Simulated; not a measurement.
# CsPbF3 (Pm-3m): Grüneisen parameters, part 2 of 2

Aim: how the phonons of CsPbF3 (Pm-3m) shift with volume, and the thermal expansion that follows.

DFT PBEsol, scalar-relativistic, plane waves, PAW; PAW set soft_1.

So far, highest frequency on the path or at a solved wavevector (cm⁻¹): step 2 (the dispersion) 423.

## (4) Phonons at the other volume, volume ratio 0.97

The phonons are repeated at this volume on the same k and q meshes.

The input, input.yaml:

```yaml
crystal:
  lattice:
    - [4.765662092, 0.0, 0.0]
    - [0.0, 4.765662092, 0.0]
    - [0.0, 0.0, 4.765662092]
  atoms:
    - { symbol: Cs, position: [0.5, 0.5, 0.5] }
    - { symbol: Pb, position: [0.0, 0.0, 0.0] }
    - { symbol: F, position: [0.5, 0.0, 0.0] }
    - { symbol: F, position: [0.0, 0.5, 0.0] }
    - { symbol: F, position: [0.0, 0.0, 0.5] }
kpoints:
  mp_grid: { grid: [6, 6, 6] }
hamiltonian:
  xc: pbesol
  pseudopotentials: { kind: paw, paw: { folder: soft_1 }, xc_functional: pbe }
scf:
  occupations: { method: fixed }
output:
  eigenvalues: true
phonons:
  method: dfpt
  dielectric: true
  rigid_motions: translations
  qmesh: [2, 2, 2]
  temperatures: { t_max: 1000, t_step: 50 }
  qpath:
    path:
      - [[0.0, 0.0, 0.0], [0.0, 0.5, 0.0], [0.5, 0.5, 0.0], [0.0, 0.0, 0.0], [0.5, 0.5, 0.5], [0.0, 0.5, 0.0]]
      - [[0.5, 0.5, 0.5], [0.5, 0.5, 0.0]]
    npoints: 10
```

Command:

```console
> dft run input.yaml --threads 4 --pin off --max-ram 10240MiB --backend cpu --events-out ev --progress --plain --runs-dir out
```

Numbers of over 12 decimals in the logs are rounded to 6 here.

The program printed:

```text
[...]
Crystal: 5 atoms, lattice volume = 108.236 Å³
Basis set: ecut = 420 eV, 2103 PW (Γ), exchange–correlation on 64×64×64 points (8 copies of the dense FFT grid, shifted against one another)
Bands: 27, of which v1, the nominal top of the filled ones, is band 22 counted from 1 (21 counted from 0)
Symmetry: 48 space group operations
k-points: 80 of 216 (irreducible under 2 space group operations, time reversal used)
[...]
SCF iter   1: F=—  HF=-19752.181054 eV  |F-HF|=—  |Δ(HF+E_count)|=         —  Δρ=1.25e-1  dr2=1.43e1  ethr=3.10e-3  ⟨swp⟩=4.8  Hψ=9381  notcnv=0  defer=185
[...]
SCF iter  11: F=-19748.436130 eV  HF=-19748.436130 eV  |F-HF|=7.28e-12  |Δ(HF+E_count)|=  2.55e-10  Δρ=5.75e-8  dr2=2.90e-12  ethr=1.00e-12  ⟨swp⟩=13.7  Hψ=14595  notcnv=0
SCF 1 converged in 11 iterations: F = -19748.436130 eV  dr2 = 2.90e-12
[...]
DFPT response loops at Γ: preconditioner auto → none (the input reference at scf.mixing.eps_inf says where Resta's filter doesn't serve); β = 0.50; Broyden in place of MSR1
── the response to a field inside a basis, on 8×8×8 k-points: an SCF that follows is theirs, and a resumed run solves both again ──
Bands: 23, of which v1, the nominal top of the filled ones, is band 22 counted from 1 (21 counted from 0)
k-points: 20 of 512
[...]
Eigensolver: Dense (20 Hₖ)
SCF iter   1: F=—  HF=-19748.423936 eV  |F-HF|=—  |Δ(HF+E_count)|=         —  Δρ=2.56e-4  dr2=1.55e-5  ethr=1.00e-1
[...]
SCF iter   4: F=-19748.423934 eV  HF=-19748.423934 eV  |F-HF|=2.04e-9  |Δ(HF+E_count)|=   3.21e-8  Δρ=2.93e-6  dr2=6.63e-9  ethr=1.70e-9
SCF 1 converged in 4 iterations: F = -19748.423934 eV  dr2 = 6.63e-9
[...]
WARN: field response: ε∞ stands inside a basis, on 8×8×8 points; the force constants stand on the 6×6×6 k-mesh, whose period is 13.58 times the interband length at k = (-0.5000, -0.5000, -0.5000), direct gap 2.485 eV, under 14: take them and everything formed from them as unconverged, and compare with a denser kpoints.mp_grid
NSCF: frozen V_eff on 20 k-points
[...]
SCF converged after 11 iterations
Free energy (F): -19748.436130 eV
[...]
Internal energy: -19748.436130 eV  (E = F + TS)
E sigma→0 (E₀):  -19748.436130 eV
Fermi energy:    6.090677 eV
[...]
--- Band table (eV; the first three rows and the last of 80) ---
  k-point 0: bands = [... 18 lower, 2.1244, 2.2729, 2.2729, 2.2729, 10.4005, 10.5034, 10.5034, 12.3679, ... 1 higher]
  k-point 1: bands = [... 18 lower, 2.1115, 2.2513, 2.2513, 2.4212, 10.1973, 10.6596, 10.9468, 11.8471, ... 1 higher]
  k-point 2: bands = [... 18 lower, 2.0908, 2.2073, 2.2073, 3.3416, 9.5263, 10.9999, 11.4341, 11.4341, ... 1 higher]
  k-point 79: bands = [... 18 lower, 2.4360, 2.4360, 2.4360, 6.0907, 8.5752, 8.5752, 8.5752, 14.1499, ... 1 higher]
--- Phonons (Γ-DFPT): 4 representative perturbations + reference, on 80 of 216 k-points (Σ response iterations 14) ---
  k mesh reduced under 2 symmetry operations, with k and −k counted as one. Each operation leaves every solved perturbation unchanged. A smaller set is not considered because the run solves the response to a homogeneous field
  ASR residual: 1.018e-4 → 0.000e0 eV/Å²; symmetrization residual: 7.977e-6 eV/Å²
  ASR residual per site (eV/Å²): 2.97e-5 1.13e-5 1.02e-4 1.02e-4 1.02e-4
[...]
ε∞ (high-frequency dielectric tensor):
        3.146855     0.000000     0.000000
        0.000000     3.146855     0.000000
        0.000000     0.000000     3.146855
  softest optical mode at Γ: -64.29 cm⁻¹; the repairs (sum rule, projections) moved no ω² at Γ by more than (1.78 cm⁻¹)²
  Born effective charges Z* (e; rows j = field, columns β = displacement):
    site 0:
         1.33117   -0.00000    0.00000
        -0.00000    1.33117    0.00000
        -0.00000    0.00000    1.33117
    site 1:
         3.30955    0.00000    0.00000
         0.00000    3.30955   -0.00000
         0.00000    0.00000    3.30955
    site 2:
        -3.22658    0.00000    0.00000
        -0.00000   -0.70707    0.00000
        -0.00000    0.00000   -0.70707
    site 3:
        -0.70707   -0.00000   -0.00000
        -0.00000   -3.22658    0.00000
         0.00000    0.00000   -0.70707
    site 4:
        -0.70707   -0.00000   -0.00000
         0.00000   -0.70707    0.00000
        -0.00000    0.00000   -3.22658
  Z* charge neutrality: 3.945e-3 e pre-enforcement
  solved inside a basis spanned on kpoints, on 8×8×8 k-points, its susceptibility summed on 10×10×10: ε∞ is read to err by 8.8e-3, Z* by 1.9e-2 e (field_mesh: kpoints solves on kpoints); Z* is corrected for what the basis lacks
  optical modes at Γ without the LO–TO term, one row a degenerate level:
      ω (cm⁻¹)  modes    IR ((D/Å)²/amu)
        -64.29      3             0.6526
        -26.34      3             0.0000
         50.45      3             1.2002
        200.73      3            44.2986
  optical modes at Γ + LO–TO along q̂ = [1.0000, 0.0000, 0.0000]:
      ω (cm⁻¹)  modes    IR ((D/Å)²/amu)
        -64.29      2             0.4350
        -61.19      1             0.0176
        -26.34      3             0.0000
         50.45      2             0.8001
         57.45      1             0.0356
        200.73      2            29.5324
        368.08      1            15.3306
  optical modes at Γ + LO–TO along q̂ = [0.0000, 1.0000, 0.0000]:
      ω (cm⁻¹)  modes    IR ((D/Å)²/amu)
        -64.29      2             0.4350
        -61.19      1             0.0176
        -26.34      3             0.0000
         50.45      2             0.8001
         57.45      1             0.0356
        200.73      2            29.5324
        368.08      1            15.3306
  optical modes at Γ + LO–TO along q̂ = [0.0000, 0.0000, 1.0000]:
      ω (cm⁻¹)  modes    IR ((D/Å)²/amu)
        -64.29      2             0.4350
        -61.19      1             0.0176
        -26.34      3             0.0000
         50.45      2             0.8001
         57.45      1             0.0356
        200.73      2            29.5324
        368.08      1            15.3306
--- Phonons (arbitrary-q DFPT): 4 irreducible q on the 2×2×2 mesh ---
[...]
interpolated dispersion: 63 rows × 15 modes
[...]
```

The job ended after 2.2 min (4 threads of Arm Neoverse V2, shared host; peak memory 1.3 GiB).

This step gave:

```yaml
gap_on_the_k_mesh: 2.485 eV
sum_rule_residual_before_enforcement: 1.02e-4 eV/Å²
miss_of_the_charge_sum_rule: 0.003945 e
estimated_error_of_the_dielectric_tensor: 0.008765
estimated_error_of_the_born_charges: 0.01933 e
lowest_frequency_on_the_path: -77.06 cm⁻¹
highest_frequency_on_the_path_or_at_a_solved_wavevector: 443.7 cm⁻¹
highest_optical_mode_at_the_zone_centre_no_lo_to_term: 200.7 cm⁻¹
lowest_optical_zone_centre_mode: -64.29 cm⁻¹
mean_high_frequency_dielectric_constant: 3.147
largest_born_charge_third_of_the_trace: 3.309 e
top_of_the_zone_centre_spectrum_with_the_field: 368.1 cm⁻¹
lowest_mode_on_the_q_mesh_acoustic_modes_at_gamma_apart: -77.06 cm⁻¹
```

Frequencies (cm⁻¹) solved at each irreducible wavevector; negative means imaginary. Frequencies by wavevector, by row:

| q in reciprocal lattice units | star | mode 1 | mode 2 | mode 3 | mode 4 | mode 13 | mode 14 | mode 15 |
| --- | --- | --- | --- | --- | --- | --- | --- | --- |
| 0 0 0 | 1 | -64.3 | -64.3 | -64.3 | -26.3 | 200.7 | 200.7 | 200.7 |
| 0 0 -0.5 | 3 | -35 | -35 | 23.8 | 23.8 | 199.3 | 199.3 | 407.4 |
| 0 -0.5 -0.5 | 3 | -74.4 | -40.4 | -40.4 | 27.3 | 197.8 | 351.4 | 430.6 |
| -0.5 -0.5 -0.5 | 1 | -77.1 | -77.1 | -77.1 | 29.3 | 351.4 | 351.4 | 443.7 |

The highest optical mode at the zone centre (no LO-TO term) is 200.7 cm⁻¹, +30.9 cm⁻¹ against the base run.

The log warns of the k mesh: “the force constants stand on the 6×6×6 k-mesh, whose period is 13.58 times the interband length at k = (-0.5000, -0.5000, -0.5000), direct gap 2.485 eV, under 14: take them and everything formed from them as unconverged”.

## (5) Relaxing at another volume, volume ratio 1.03

The volume is scaled by 1.03 and held; symmetry leaves nothing to relax, so this is a single point. The modes can then be followed against volume.

input.yaml, the sections that differ from step 4:

```yaml
crystal:
  lattice:
    - [4.8619640398, 0.0, 0.0]
    - [0.0, 4.8619640398, 0.0]
    - [0.0, 0.0, 4.8619640398]
  atoms:
    - { symbol: Cs, position: [0.5, 0.5, 0.5] }
    - { symbol: Pb, position: [0.0, 0.0, 0.0] }
    - { symbol: F, position: [0.5, 0.0, 0.0] }
    - { symbol: F, position: [0.0, 0.5, 0.0] }
    - { symbol: F, position: [0.0, 0.0, 0.5] }
output:
  forces: true
  stress: true
  eigenvalues: true
# kpoints, hamiltonian, scf: as in step 4
# phonons: removed
```

The program printed:

```text
[...]
Crystal: 5 atoms, lattice volume = 114.930 Å³
Basis set: ecut = 420 eV, 2301 PW (Γ), exchange–correlation on 72×72×72 points (8 copies of the dense FFT grid, shifted against one another)
Bands: 27, of which v1, the nominal top of the filled ones, is band 22 counted from 1 (21 counted from 0)
Symmetry: 48 space group operations
[...]
k-points: 20 of 216
[...]
k-point 0: bands = [... 18 lower, 1.6898, 1.7988, 1.7988, 1.7988, 9.5916, 9.9352, 9.9352, 11.3495, ... 1 higher]
  k-point 1: bands = [... 18 lower, 1.6776, 1.7808, 1.7808, 1.8884, 9.4090, 10.0792, 10.2784, 10.9641, ... 1 higher]
  k-point 2: bands = [... 18 lower, 1.6575, 1.7427, 1.7427, 2.6099, 8.7118, 10.3930, 10.5875, 10.5875, ... 1 higher]
  k-point 19: bands = [... 18 lower, 1.9696, 1.9696, 1.9696, 5.0963, 7.8502, 7.8502, 7.8502, 13.2142, ... 1 higher]
[key lines of the parts left out:]
SCF converged after 8 iterations
Free energy (F): -19748.437950 eV
Fermi energy:    5.096315 eV
P = ⅓ Tr σ = -1.2211 GPa (-12.211 kbar)
```

Run time: 1.3 s. Hardware: 4 threads; peak memory 0.43 GiB; 4.5 s of CPU time.

Numbers from this step:

| Property | Result |
| --- | --- |
| pressure | -1.221 GPa |
| gap on the k-mesh | 2.754 eV |
| volume per atom | 22.99 Å³ |
| direct gap on mesh | 2.754 eV |

The run ends at a pressure of -1.22 GPa.

## (6) Phonons at the other volume, volume ratio 1.03

The phonons are repeated at this volume on the same k and q meshes.

input.yaml: that of step 5 with these lines changed.

```diff
@@ -19,4 +19,13 @@
 output:
-  forces: true
-  stress: true
   eigenvalues: true
+phonons:
+  method: dfpt
+  dielectric: true
+  rigid_motions: translations
+  qmesh: [2, 2, 2]
+  temperatures: { t_max: 1000, t_step: 50 }
+  qpath:
+    path:
+      - [[0.0, 0.0, 0.0], [0.0, 0.5, 0.0], [0.5, 0.5, 0.0], [0.0, 0.0, 0.0], [0.5, 0.5, 0.5], [0.0, 0.5, 0.0]]
+      - [[0.5, 0.5, 0.5], [0.5, 0.5, 0.0]]
+    npoints: 10
```

The program printed:

```text
[...]
Crystal: 5 atoms, lattice volume = 114.930 Å³
Basis set: ecut = 420 eV, 2301 PW (Γ), exchange–correlation on 72×72×72 points (8 copies of the dense FFT grid, shifted against one another)
Bands: 27, of which v1, the nominal top of the filled ones, is band 22 counted from 1 (21 counted from 0)
Symmetry: 48 space group operations
k-points: 80 of 216 (irreducible under 2 space group operations, time reversal used)
[...]
ω (cm⁻¹)  modes    IR ((D/Å)²/amu)
[...]
optical modes at Γ + LO–TO along q̂ = [0.0000, 0.0000, 1.0000]:
      ω (cm⁻¹)  modes    IR ((D/Å)²/amu)
[...]
60.42      2             1.7316
         66.73      1             0.0187
        138.04      2            27.2863
        328.86      1            14.6039
--- Phonons (arbitrary-q DFPT): 4 irreducible q on the 2×2×2 mesh ---
[...]
interpolated dispersion: 63 rows × 15 modes
[...]
[key lines of the parts left out:]
SCF converged after 11 iterations
Free energy (F): -19748.437950 eV
Fermi energy:    5.096176 eV
```

Elapsed: 2.7 min, on 4 threads; peak memory 1.4 GiB; 10 min of CPU time.

This step gave:

```yaml
sum_rule_residual_before_enforcement: 6.81e-5 eV/Å²
miss_of_the_charge_sum_rule: 0.003273 e
estimated_error_of_the_dielectric_tensor: 0.007660
estimated_error_of_the_born_charges: 0.01604 e
lowest_frequency_on_the_path: -59.51 cm⁻¹
highest_frequency_on_the_path_or_at_a_solved_wavevector: 402.8 cm⁻¹
highest_optical_mode_at_the_zone_centre_no_lo_to_term: 138.0 cm⁻¹
lowest_optical_zone_centre_mode: -45.81 cm⁻¹
mean_high_frequency_dielectric_constant: 3.015
largest_born_charge_third_of_the_trace: 3.271 e
top_of_the_zone_centre_spectrum_with_the_field: 328.9 cm⁻¹
lowest_mode_on_the_q_mesh_acoustic_modes_at_gamma_apart: -59.51 cm⁻¹
```

Frequencies (cm⁻¹) solved at each irreducible wavevector; negative means imaginary. Frequencies by wavevector, by row:

| q in reciprocal lattice units | star | mode 1 | mode 2 | mode 3 | mode 4 | mode 13 | mode 14 | mode 15 |
| --- | --- | --- | --- | --- | --- | --- | --- | --- |
| 0 0 0 | 1 | -45.8 | -45.8 | -45.8 | 0 | 138 | 138 | 138 |
| 0 0 -0.5 | 3 | 6.1 | 6.1 | 19.6 | 19.6 | 134.7 | 158.9 | 363.9 |
| 0 -0.5 -0.5 | 3 | -56.9 | -31.2 | -31.2 | 22.2 | 158 | 300.3 | 388.7 |
| -0.5 -0.5 -0.5 | 1 | -59.5 | -59.5 | -59.5 | 6.4 | 300.2 | 300.2 | 402.8 |

The highest optical mode at the zone centre (no LO-TO term) is 138.0 cm⁻¹, -31.7 cm⁻¹ against the base run.

## (7) Grüneisen parameters

The Grüneisen parameter of a mode is minus the logarithmic change of its frequency with volume, −d ln ω / d ln V; weighted by heat capacity it gives the expansion.

Numbers from this step:

* bulk modulus: 44.7 GPa
* gap deformation potential: 4.49 eV

The phonon branches at the labelled points (cm⁻¹):

| point | branch 1 | branch 2 | branch 3 | branch 4 | branch 12 | branch 13 | branch 14 | branch 15 |
| --- | --- | --- | --- | --- | --- | --- | --- | --- |
| Γ | -52 | -52 | -49 | 0 | 60 | 170 | 170 | 348 |
| halfway | -37 | -37 | 15 | 15 | 118 | 169 | 169 | 365 |
| X | 6 | 6 | 17 | 17 | 157 | 168 | 168 | 385 |
| halfway | -54 | -20 | 5 | 23 | 154 | 167 | 267 | 390 |
| M | -66 | -34 | -34 | 27 | 156 | 166 | 325 | 409 |
| halfway | -50 | -16 | -16 | 26 | 127 | 168 | 245 | 364 |
| Γ | -52 | -52 | -49 | 0 | 60 | 170 | 170 | 348 |
| halfway | -48 | -48 | -46 | 25 | 126 | 250 | 250 | 365 |
| R | -68 | -68 | -68 | 20 | 130 | 325 | 325 | 423 |
| halfway | -56 | -51 | -44 | 23 | 146 | 254 | 278 | 394 |
| X | 6 | 6 | 17 | 17 | 157 | 168 | 168 | 385 |
| jump to R | -68 | -68 | -68 | 20 | 130 | 325 | 325 | 423 |
| halfway | -67 | -55 | -55 | 22 | 143 | 264 | 325 | 411 |
| M | -66 | -34 | -34 | 27 | 156 | 166 | 325 | 409 |

The same for volume x 0.97:

| point | branch 1 | branch 2 | branch 3 | branch 4 | branch 12 | branch 13 | branch 14 | branch 15 |
| --- | --- | --- | --- | --- | --- | --- | --- | --- |
| Γ | -64 | -64 | -61 | -26 | 58 | 201 | 201 | 368 |
| X | -35 | -35 | 24 | 24 | 155 | 199 | 199 | 407 |
| M | -74 | -40 | -40 | 27 | 154 | 198 | 351 | 431 |
| Γ | -64 | -64 | -61 | -26 | 58 | 201 | 201 | 368 |
| R | -77 | -77 | -77 | 29 | 125 | 351 | 351 | 444 |
| X | -35 | -35 | 24 | 24 | 155 | 199 | 199 | 407 |
| R | -77 | -77 | -77 | 29 | 125 | 351 | 351 | 444 |
| M | -74 | -40 | -40 | 27 | 154 | 198 | 351 | 431 |

The same for volume x 1.03:

| point | branch 1 | branch 2 | branch 3 | branch 4 | branch 12 | branch 13 | branch 14 | branch 15 |
| --- | --- | --- | --- | --- | --- | --- | --- | --- |
| Γ | -46 | -46 | -44 | 0 | 67 | 138 | 138 | 329 |
| X | 6 | 6 | 20 | 20 | 135 | 135 | 159 | 364 |
| M | -57 | -31 | -31 | 22 | 131 | 158 | 300 | 389 |
| Γ | -46 | -46 | -44 | 0 | 67 | 138 | 138 | 329 |
| R | -60 | -60 | -60 | 6 | 134 | 300 | 300 | 403 |
| X | 6 | 6 | 20 | 20 | 135 | 135 | 159 | 364 |
| R | -60 | -60 | -60 | 6 | 134 | 300 | 300 | 403 |
| M | -57 | -31 | -31 | 22 | 131 | 158 | 300 | 389 |

## (8) Summary of results

```yaml
bulk_modulus: 44.7 GPa
gap_deformation_potential: 4.49 eV
```

What this shows: No expansion is given, because modes are imaginary at one volume or more. Without the field, the highest optical mode at Γ goes from 201 to 138 cm⁻¹ as the cell grows, a Grüneisen parameter of 6.24. Branches are matched by rank, so values near crossings are rough. With the field response the log warns that the k mesh is coarse for the force constants too, so the frequencies may not be converged. Spin-orbit coupling is left out, which can matter for the heavy elements here. The PAW files were made for PBE and serve the other functionals too.

[Logs are printed without paths, hosts, clocks, repeated set-up lines and the standing remarks that a program may print on its own settings, such as how far it seeks lower states.]

[Hosts, paths, dates, database ids (printed as entryN), source tags and the programs' standing remarks are cut or masked in the printed files.]
